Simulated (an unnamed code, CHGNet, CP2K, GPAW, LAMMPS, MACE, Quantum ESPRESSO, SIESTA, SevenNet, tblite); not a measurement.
# Glassy 60SiO2-7Al2O3-17Li2O-17SrO (mol %) (89 atoms) in CP2K

Wanted: CP2K inputs and outputs for glassy 60SiO2-7Al2O3-17Li2O-17SrO (mol %) (89 atoms), checked against a plane-wave reference.

Program: CP2K 2026.2. Level of theory: the method is named at each step. Results are calculated unless marked as measured.

## 1. Set-up

The cell holds 89 atoms: 18 Si, 4 Al, 10 Li, 5 Sr and 52 O. Cell: a = 10.427 Å, b = 10.427 Å, c = 10.427 Å, α = 90.0°, β = 90.0°, γ = 90.0°. 89 atoms (18 Si, 4 Al, 10 Li, 5 Sr, 52 O) placed at random at 2.76 g/cm³, melted at 4000 K for 10 ps at fixed volume with the Morse and Coulomb pair potential with partial charges (Pedone, Malavasi, Menziani, Cormack and Segre, J. Phys. Chem. B 110, 11780 (2006)). Quenched from 4000 K to 300 K at 50 K/ps and fixed volume, held 10 ps at zero pressure.

The yardstick, on the same geometry:

- method: Kohn-Sham DFT, PBE, SSSP efficiency 1.3.0 pseudopotentials, plane waves (Quantum ESPRESSO 7.5); sssp-pbe-1.3.0-efficiency, cutoffs 60/480 Ry, Γ point
- r.m.s. force component: 1.466 eV/Å
- longest force: 6.641 eV/Å
- pressure: 4.549 GPa
- gap (highest filled to lowest empty level): 2.469 eV
- time: 2.5 min on 4 MPI ranks of Arm Neoverse V2, shared host
- CPU time: 10 min

## 2. PBE, DZVP-MOLOPT-SR, 800/50 Ry, OT DIIS

Method: Kohn-Sham DFT, PBE, GTH-PBE pseudopotentials, Gaussian and plane waves, DZVP-MOLOPT-SR-GTH, orbital transformation.

File input.inp:

```
&GLOBAL
  PROJECT cell
  RUN_TYPE ENERGY_FORCE
  PRINT_LEVEL LOW
&END GLOBAL
&FORCE_EVAL
  METHOD QS
  STRESS_TENSOR ANALYTICAL
  &DFT
    BASIS_SET_FILE_NAME BASIS_MOLOPT
    POTENTIAL_FILE_NAME GTH_POTENTIALS
    &MGRID
      CUTOFF 800
      REL_CUTOFF 50
      NGRIDS 5
    &END MGRID
    &QS
      EPS_DEFAULT 1.0E-12
    &END QS
    &SCF
      SCF_GUESS ATOMIC
      EPS_SCF 1.0E-06
      MAX_SCF 30
      &OT
        MINIMIZER DIIS
        PRECONDITIONER FULL_ALL
        ENERGY_GAP 0.001
      &END OT
      &OUTER_SCF
        EPS_SCF 1.0E-06
        MAX_SCF 8
      &END OUTER_SCF
      &PRINT
        &RESTART OFF
        &END RESTART
      &END PRINT
    &END SCF
    &XC
      &XC_FUNCTIONAL PBE
      &END XC_FUNCTIONAL
    &END XC
    &PRINT
      &MULLIKEN ON
      &END MULLIKEN
      &HIRSHFELD ON
        SHAPE_FUNCTION DENSITY
      &END HIRSHFELD
      &MO_CUBES
        NHOMO 1
        NLUMO 4
        WRITE_CUBE F
      &END MO_CUBES
    &END PRINT
  &END DFT
  &SUBSYS
    &CELL
      A 10.42707 0.00000 0.00000
      B 0.00000 10.42707 0.00000
      C 0.00000 0.00000 10.42707
    &END CELL
    &COORD
      SCALED
      Si 0.38891 0.04161 0.08190
      Si 0.29699 0.19417 0.56604
      Si 0.69916 0.28982 0.75808
      Si 0.73877 0.70078 0.87668
      Si 0.46427 0.01945 0.38343
      Si 0.86860 0.26227 0.15215
      Si 0.67350 0.71874 0.29614
      Si 0.50936 0.47323 0.26135
      Si 0.67557 0.75408 0.60240
      Si 0.24135 0.39617 0.35179
      Si 0.14709 0.17754 0.15864
      Si 0.11655 0.83143 0.60105
      Si 0.39327 0.77373 0.53880
      Si 0.66792 0.43309 0.00986
      Si 0.08012 0.91100 0.30871
      Si 0.02659 0.22260 0.64873
      Si 0.23767 0.53013 0.96169
      Si 0.65497 0.44637 0.50709
      Al 0.23299 0.79106 0.09924
      Al 0.98641 0.86658 0.89933
      Al 0.94671 0.41461 0.42158
      Al 0.80603 0.02047 0.73817
      Li 0.21731 0.81893 0.84280
      Li 0.25154 0.23811 0.85790
      Li 0.99826 0.33774 0.93347
      Li 0.16285 0.64244 0.42024
      Li 0.52708 0.81106 0.05870
      Li 0.68895 0.09431 0.98085
      Li 0.63515 0.06484 0.22692
      Li 0.37030 0.70056 0.29383
      Li 0.80514 0.93194 0.12936
      Li 0.44846 0.28144 0.92794
      Sr 0.98833 0.52138 0.74012
      Sr 0.99852 0.59845 0.14368
      Sr 0.83467 0.02782 0.41090
      Sr 0.40471 0.48409 0.70945
      Sr 0.48946 0.98309 0.77158
      O 0.80434 0.47334 0.48156
      O 0.43560 0.06260 0.23305
      O 0.69380 0.57781 0.96748
      O 0.61588 0.35708 0.88292
      O 0.49598 0.09404 0.99768
      O 0.51557 0.78982 0.63008
      O 0.35832 0.89543 0.06582
      O 0.72983 0.66710 0.72613
      O 0.15136 0.14828 0.57530
      O 0.57590 0.56386 0.55252
      O 0.11990 0.05279 0.25948
      O 0.07385 0.68495 0.59065
      O 0.27356 0.84661 0.61421
      O 0.75586 0.89281 0.64661
      O 0.36922 0.20963 0.70025
      O 0.90444 0.30349 0.30059
      O 0.28641 0.32628 0.48291
      O 0.69574 0.75242 0.44831
      O 0.68075 0.13761 0.76631
[... 29 atom lines left out ...]
      O 0.64889 0.83882 0.21215
      O 0.38139 0.09263 0.48792
      O 0.21374 0.27614 0.24757
      O 0.86733 0.97876 0.89778
    &END COORD
    &KIND Si
      BASIS_SET DZVP-MOLOPT-SR-GTH-q4
      POTENTIAL GTH-PBE-q4
    &END KIND
    &KIND Al
      BASIS_SET DZVP-MOLOPT-SR-GTH-q3
      POTENTIAL GTH-PBE-q3
    &END KIND
    &KIND Li
      BASIS_SET DZVP-MOLOPT-SR-GTH-q3
      POTENTIAL GTH-PBE-q3
    &END KIND
    &KIND Sr
      BASIS_SET DZVP-MOLOPT-SR-GTH-q10
      POTENTIAL GTH-PBE-q10
    &END KIND
    &KIND O
      BASIS_SET DZVP-MOLOPT-SR-GTH-q6
      POTENTIAL GTH-PBE-q6
    &END KIND
  &END SUBSYS
  &PRINT
    &FORCES ON
    &END FORCES
    &STRESS_TENSOR ON
    &END STRESS_TENSOR
  &END PRINT
&END FORCE_EVAL
```

The run is started by

```sh
$ OMP_NUM_THREADS=2 cp2k.psmp -i input.inp > output.txt
```

Numbers of over 12 decimals in the logs are rounded to 6 here.

Log:

```text
CP2K| version string:                                       CP2K version 2026.2
 CP2K| Input file name                                                 input.inp
 GLOBAL| Basis set file name                                        BASIS_MOLOPT
 GLOBAL| Potential file name                                      GTH_POTENTIALS
 GLOBAL| Run type                                                   ENERGY_FORCE
 GLOBAL| Total number of message passing processes                             1
 GLOBAL| Number of threads for this process                                    2
 TOTAL NUMBERS AND MAXIMUM NUMBERS
  Total number of            - Atomic kinds:                                   5
                             - Atoms:                                         89
                             - Shell sets:                                    89
                             - Shells:                                       440
                             - Primitive Cartesian functions:                428
                             - Cartesian basis functions:                   1171
                             - Spherical basis functions:                   1092
  Maximum angular momentum of- Orbital basis functions:                        2
                             - Local part of the GTH pseudopotential:          6
                             - Non-local part of the GTH pseudopotential:      3
 SCF PARAMETERS         Density guess:                                    ATOMIC
                        max_scf:                                              30
                        eps_scf:                                        1.00E-06
                        Outer loop SCF in use
                        eps_scf                                         1.00E-06
                        max_scf                                                8
 Extrapolation method: initial_guess
 Number of electrons:                                                        476
[... lines left out ...]
  Step     Update method      Convergence         Total energy    Change
[... lines left out ...]
  Total energy:                                             -1145.807777
[... lines left out ...]
  Preconditioner : FULL_ALL            : diagonalization, state selective
  Precond_solver : DEFAULT
  stepsize       :    0.15000000                  energy_gap     :    0.00100000
  eps_taylor     :   0.10000E-15                  max_taylor     :             4
  ----------------------------------- OT ---------------------------------------
  Step     Update method      Convergence         Total energy    Change
[...]
5 OT DIIS     0.15E+00     0.00000105     -1145.8087518596 -7.08E-08
     6 OT DIIS     0.15E+00     0.00000025     -1145.8087518710 -1.13E-08
  *** SCF run converged in     6 steps ***
  Electronic density on regular grids:       -476.0000000000       -0.0000000000
  Core density on regular grids:              475.9999999996       -0.0000000004
  Total charge density on r-space grids:       -0.0000000004
  Total charge density g-space grids:          -0.0000000004
  Overlap energy of the core charge distribution:               1.33318e-06
  Self energy of the core charge distribution:              -2723.894285
  Core Hamiltonian energy:                                    741.897797
  Hartree energy:                                            1089.923414
  Exchange-correlation energy:                               -253.735680
  Total energy:                                             -1145.808752
  outer SCF iter =    2 RMS gradient =   0.25E-06 energy =      -1145.8087518710
  outer SCF loop converged in   2 iterations or   36 steps
 !-----------------------------------------------------------------------------!
                     Mulliken Population Analysis
 #  Atom  Element  Kind  Atomic population                           Net charge
       1     Si       1          3.346921                              0.653079
       2     Si       1          3.228872                              0.771128
       3     Si       1          3.215945                              0.784055
[...]
88     O        5          6.388746                             -0.388746
      89     O        5          6.736704                             -0.736704
 # Total charge                            476.000000                 -0.000000
 !-----------------------------------------------------------------------------!
 !-----------------------------------------------------------------------------!
                           Hirshfeld Charges
  #Atom  Element  Kind  Ref Charge     Population                    Net charge
      1       Si     1       4.000          3.483                         0.517
      2       Si     1       4.000          3.505                         0.495
      3       Si     1       4.000          3.480                         0.520
[...]
88       O      5       6.000          6.272                        -0.272
     89       O      5       6.000          6.387                        -0.387
  Total Charge                                                            0.000
 !-----------------------------------------------------------------------------!
  Eigenvalues of the occupied subspace spin            1
      -1.54031893     -1.53915079     -1.52402720     -1.52244493
      -1.51018922     -1.50934927     -1.50907759     -1.50598724
      -1.48880043     -1.48732911     -1.16901068     -1.12761671
[...]
0.11498854      0.11724834      0.12417251      0.12731265
       0.15148341      0.15682006
 Fermi Energy [eV] :    4.267291
  Using OT eigensolver for additional unoccupied orbitals spin            1
  Lowest Eigenvalues of the unoccupied subspace spin            1
 WARNING : did not converge in ot_eigensolver
 number of iterations          299  exceeded maximum
 current gradient / target gradient   2.5587826716243884E-005  /    1.0000000000000001E-005
       0.24178095      0.27555805      0.29869222      0.30738452
 HOMO - LUMO gap [eV] :    2.311903
 ENERGY| Total FORCE_EVAL ( QS ) energy [hartree]          -1145.808752
 FORCES| Atomic forces [hartree/bohr]
 FORCES|   Atom     x               y               z               |f|
 FORCES|      1 -1.89796768E-02  1.59250885E-02  9.15220025E-02   9.48162092E-02
 FORCES|      2 -1.10146843E-02 -1.06279424E-02 -1.43608288E-04   1.53067649E-02
 FORCES|      3  4.36225190E-02  4.71941473E-02 -2.64698961E-02   6.95044395E-02
[...]
FORCES|     88  1.92574172E-02  4.14668807E-02  2.24256803E-02   5.09240754E-02
 FORCES|     89 -2.14488938E-02  2.70792978E-02 -8.22320906E-03   3.55100631E-02
 FORCES| Sum    -2.84555397E-03  4.34208277E-04  2.50258610E-05
 FORCES| Total atomic force                                       2.87860045E-03
 STRESS| Analytical stress tensor [bar]
 STRESS|                        x                   y                   z
 STRESS|      x        5.75882762396E+04  -5.45489806394E+03  -1.11614784477E+04
 STRESS|      y       -5.45489806394E+03   5.35499156813E+04   1.29469319993E+04
 STRESS|      z       -1.11614784477E+04   1.29469319993E+04   2.15501560905E+04
 STRESS| 1/3 Trace                                             4.42294493371E+04
```

Hardware: 2 threads of Arm Neoverse V2, shared host.

Banners, paths, timers and routine set-up lines are dropped from the logs unmarked, and long logs keep their key lines alone; longer cuts are marked.

The solver for the empty levels stopped short of its threshold, so the gap is rough.

Compared with the plane-wave run:

| Property | Result |
| --- | --- |
| r.m.s. force component | 1.451 eV/Å |
| r.m.s. difference of force components | 107.5 meV/Å |
| longest difference of force vectors | 484.2 meV/Å |
| force difference over r.m.s. force | 7.33 % |
| slope of forces against the reference's | 0.987 |
| correlation of force components | 0.9973 |
| gap (highest filled to lowest empty level) | 2.312 eV |
| gap difference | -0.1572 eV |
| pressure | 4.423 GPa |
| pressure difference | -0.1261 GPa |

Length of the force difference by element (eV/Å):

| element | atoms | mean | most |
| --- | --- | --- | --- |
| Al | 4 | 0.19 | 0.24 |
| Li | 10 | 0.11 | 0.17 |
| O | 52 | 0.15 | 0.35 |
| Si | 18 | 0.25 | 0.48 |
| Sr | 5 | 0.15 | 0.17 |

Local excerpt of 9 atoms (numbers count through the whole input) about O62, which bears the longest force; x, y, z are measured from there.

| atom | x | y | z | distance (Å) | Hirshfeld charge (e) | Fx | Fy | Fz (eV/Å) |
| --- | --- | --- | --- | --- | --- | --- | --- | --- |
| O62 | 0.00 | 0.00 | 0.00 | 0.00 | -0.41 | 3.74 | -5.02 | -0.92 |
| Si17 | -0.84 | 1.25 | 0.09 | 1.51 | 0.41 | 0.61 | 3.35 | -3.64 |
| Li32 | 1.36 | -1.34 | -0.26 | 1.92 | 0.22 | 0.34 | 0.24 | 0.78 |
| Li24 | -0.70 | -1.79 | -0.99 | 2.16 | 0.23 | -1.24 | 0.30 | -0.63 |
| O67 | -2.34 | 0.87 | 0.13 | 2.50 | -0.39 | -4.66 | -1.29 | -0.06 |
| O64 | -0.52 | 2.21 | -1.27 | 2.60 | -0.41 | -0.15 | 0.03 | 0.27 |
| O80 | -0.62 | 2.29 | 1.26 | 2.69 | -0.30 | 1.04 | 2.01 | 3.69 |
| Sr36 | 0.90 | 0.77 | -2.54 | 2.80 | 0.60 | 0.17 | 0.32 | -0.96 |
| O85 | 2.61 | 0.16 | 1.83 | 3.19 | -0.24 | -0.76 | -0.98 | -1.74 |

Forces lie 7.3 % from the reference's.

## 3. PBE, DZVP-MOLOPT-SR, 800/50 Ry, TRS4 filter 1e-07, SCF 1e-07

Method: Kohn-Sham DFT, PBE, GTH-PBE pseudopotentials, Gaussian and plane waves, DZVP-MOLOPT-SR-GTH, linear-scaling purification of the density matrix.

input.inp, as its differences from that of step 2:

```diff
@@ -17,22 +17,14 @@
     &QS
-      EPS_DEFAULT 1.0E-12
+      EPS_DEFAULT 1.0E-10
+      LS_SCF T
     &END QS
-    &SCF
-      SCF_GUESS ATOMIC
-      EPS_SCF 1.0E-06
-      MAX_SCF 30
-      &OT
-        MINIMIZER DIIS
-        PRECONDITIONER FULL_ALL
-        ENERGY_GAP 0.001
-      &END OT
-      &OUTER_SCF
-        EPS_SCF 1.0E-06
-        MAX_SCF 8
-      &END OUTER_SCF
-      &PRINT
-        &RESTART OFF
-        &END RESTART
-      &END PRINT
-    &END SCF
+    &LS_SCF
+      PURIFICATION_METHOD TRS4
+      EPS_FILTER 1.0E-07
+      EPS_SCF 1.0E-07
+      MAX_SCF 60
+      S_PRECONDITIONER ATOMIC
+      MIXING_FRACTION 0.45
+      REPORT_ALL_SPARSITIES F
+    &END LS_SCF
     &XC
@@ -44,10 +36,2 @@
       &END MULLIKEN
-      &HIRSHFELD ON
-        SHAPE_FUNCTION DENSITY
-      &END HIRSHFELD
-      &MO_CUBES
-        NHOMO 1
-        NLUMO 4
-        WRITE_CUBE F
-      &END MO_CUBES
     &END PRINT
@@ -60,6 +44,6 @@
     &END CELL
-    &COORD
-      SCALED
-[... 89 atom lines left out: the same atoms as in the first run ...]
-    &END COORD
+    &TOPOLOGY
+      COORD_FILE_NAME structure.xyz
+      COORD_FILE_FORMAT XYZ
+    &END TOPOLOGY
     &KIND Si
```

File structure.xyz:

```xyz
89

Si 4.05519 0.43387 0.85398
Si 3.09674 2.02462 5.90214
Si 7.29019 3.02197 7.90455
Si 7.70321 7.30708 9.14120
Si 4.84098 0.20281 3.99805
Si 9.05695 2.73471 1.58648
Si 7.02263 7.49435 3.08787
Si 5.31113 4.93440 2.72511
Si 7.04422 7.86284 6.28127
Si 2.51657 4.13089 3.66814
Si 1.53372 1.85122 1.65415
Si 1.21528 8.66938 6.26719
Si 4.10065 8.06774 5.61811
Si 6.96445 4.51586 0.10281
Si 0.83542 9.49906 3.21894
Si 0.27726 2.32107 6.76435
Si 2.47820 5.52770 10.02761
Si 6.82942 4.65433 5.28746
Al 2.42940 8.24844 1.03478
Al 10.28537 9.03589 9.37738
[... 65 atom lines left out ...]
O 6.76602 8.74643 2.21210
O 3.97678 0.96586 5.08758
O 2.22868 2.87933 2.58143
O 9.04371 10.20560 9.36121
```

Log:

```text
CP2K| version string:                                       CP2K version 2026.2
 CP2K| Input file name                                                 input.inp
 GLOBAL| Basis set file name                                        BASIS_MOLOPT
 GLOBAL| Potential file name                                      GTH_POTENTIALS
 GLOBAL| Run type                                                   ENERGY_FORCE
 GLOBAL| Total number of message passing processes                             1
 GLOBAL| Number of threads for this process                                    2
[... lines left out ...]
 Re-scaling the density matrix to get the right number of electrons
[... lines left out ...]
 SCF run converged in    12 steps.
[... lines left out ...]
      89     O        5          6.736423                             -0.736423
 # Total charge                            476.000012                 -0.000012
 !-----------------------------------------------------------------------------!
 ENERGY| Total FORCE_EVAL ( QS ) energy [hartree]          -1145.808720
 FORCES| Atomic forces [hartree/bohr]
 FORCES|   Atom     x               y               z               |f|
 FORCES|      1 -1.89151330E-02  1.59568521E-02  9.13952837E-02   9.46863310E-02
 FORCES|      2 -1.08519230E-02 -1.05371418E-02  7.53929188E-05   1.51261784E-02
 FORCES|      3  4.40341925E-02  4.73346256E-02 -2.63229791E-02   6.98031240E-02
[...]
FORCES|     88  1.92893667E-02  4.14639389E-02  2.24575849E-02   5.09478264E-02
 FORCES|     89 -2.13863180E-02  2.70517531E-02 -8.27384506E-03   3.54630576E-02
 FORCES| Sum    -2.84026642E-03  4.32100773E-04  2.81768273E-05
 FORCES| Total atomic force                                       2.87308516E-03
 STRESS| Analytical stress tensor [bar]
 STRESS|                        x                   y                   z
 STRESS|      x        5.76236812631E+04  -5.37987405306E+03  -1.11381075917E+04
 STRESS|      y       -5.37987405306E+03   5.36245840824E+04   1.29150856886E+04
 STRESS|      z       -1.11381075917E+04   1.29150856886E+04   2.17640877864E+04
 STRESS| 1/3 Trace                                             4.43374510440E+04
```

Compared with the plane-wave run:

```yaml
r_m_s_force_component: 1.454 eV/Å
r_m_s_difference_of_force_components: 111 meV/Å
longest_difference_of_force_vectors: 502.3 meV/Å
force_difference_over_r_m_s_force: 7.569 %
slope_of_forces_against_the_reference_s: 0.9891
correlation_of_force_components: 0.9971
pressure: 4.434 GPa
pressure_difference: -0.1153 GPa
energy_less_the_same_level_run_s: 0.0099 meV/atom
r_m_s_force_difference_from_the_same_level_run: 11.39 meV/Å
```

Against the first run (7.3 %), the force difference from the reference is 7.6 % (12 SCF steps against 36): another solver or mixer reaches the same state.

[end of part 1 of 2]

[Also dropped from logs without a mark: logging warnings of Python, and SIESTA's first energy breakdown and zero terms.]

[Logs are printed without paths, hosts, clocks, repeated set-up lines and the standing remarks that a program may print on its own settings, such as how far it seeks lower states.]

[Hosts, paths, dates, database ids (printed as entryN), source tags and the programs' standing remarks are cut or masked in the printed files.]
